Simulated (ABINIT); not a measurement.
Related calculations, starting from SnS2 (P-3m1).

```xyz
3
Lattice="3.6456 0.0000 0.0000 -1.8228 3.1572 0.0000 0.0000 0.0000 5.8934" Properties=species:S:1:pos:R:3 pbc="T T T"
Sn    0.0000    0.0000    0.0000
S     0.0000    2.1048    1.4870
S     1.8228    1.0524    4.4064
```

 The runs that relaxed it are not among those shown.

Binding of the lowest exciton below the direct gap on several meshes. The term is the screened Coulomb energy of one cell of the mesh. Program: ABINIT 10.8.3.

```
    run  mesh cell's Coulomb term (eV)  binding (eV)
12×12×8                          0.121         0.155
12×12×6                         0.1332         0.178
  9×9×6                         0.1613         0.215
  3×3×2                          0.484         0.354
```

**Question.** Fit the values against the mesh cell's Coulomb term by a straight line and predict the withheld run, 6×6×4 (mesh cell's Coulomb term = 0.242). How good is the prediction?

Least squares: the means are x = 0.2249 and y = 0.225 eV; Σ(x − x̄)(y − ȳ) = 0.0455 and Σ(x − x̄)² = 0.09038, so the slope is 0.5034.

binding: 0.112 +0.5034 x eV, with an r.m.s. residual of 0.014 eV. It predicts 0.234 eV; the run gave 0.260 eV, a miss of +0.026 eV, 13 % of the range of the series. The form holds roughly.

With all rows in place the slope between neighbours lies between +0.3866 and +1.913, so the series is no line and its intercept is not to be trusted; the two rows nearest to it give -0.076 eV.

The binding follows the mesh's own term while the mesh is too coarse to resolve the exciton, and levels off only beyond that, so no converged binding can be read from this line.

Limits: not at the basis limit; no spin-orbit coupling; coarse k mesh.

Measured cost of this study's runs, whether or not they are used above (ABINIT, PBE, SnS2, 3 atoms, cutoff 38 Ha), all on 8 MPI ranks of Arm Neoverse V2, shared host:

| run | k-mesh | bands | empty bands | screening cutoff | wall time |
| --- | --- | --- | --- | --- | --- |
| SCF | 6×6×4 | – | – | – | 12 s |
| states at fixed density | 3×3×2 | 179 | – | – | 70 s |
| BSE | 3×3×2 | 18 | 1 | 3 Ha | 2.4 s |
| states at fixed density | 6×6×4 | 29 | – | – | 8.4 s |
| BSE | 6×6×4 | 18 | 1 | 3 Ha | 4.6 s |
| states at fixed density | 9×9×6 | 29 | – | – | 19 s |
| BSE | 9×9×6 | 18 | 1 | 3 Ha | 17 s |
| states at fixed density | 12×12×6 | 29 | – | – | 29 s |
| BSE | 12×12×6 | 18 | 1 | 3 Ha | 47 s |
| states at fixed density | 12×12×8 | 29 | – | – | 37 s |
| BSE | 12×12×8 | 18 | 1 | 3 Ha | 88 s |

Each time is that of one step. Some steps read the files of earlier runs, which need not all be listed here.

[Paths, hosts, dates, memory and timing lines, banners, echoed tables and standing remarks are left out of the program output.]

[Logs are printed without paths, hosts, clocks, repeated set-up lines and the standing remarks that a program may print on its own settings, such as how far it seeks lower states.]

[Runs of the session that timed out or met a known fault of the program may be left out.]

[Hosts, paths, dates, database ids (printed as entryN), source tags and the programs' standing remarks are cut or masked in the printed files.]

[G0W0 gaps are taken among the corrected bands and points alone; a level outside them can change the order at an edge.]

[Where the unnamed code stands beside ABINIT at settings called matched, ABINIT's density can come from a denser mesh and the files from another edition; pairs whose starting gaps differed by over 0.03 eV were left out, so agreement reads better than it is.]
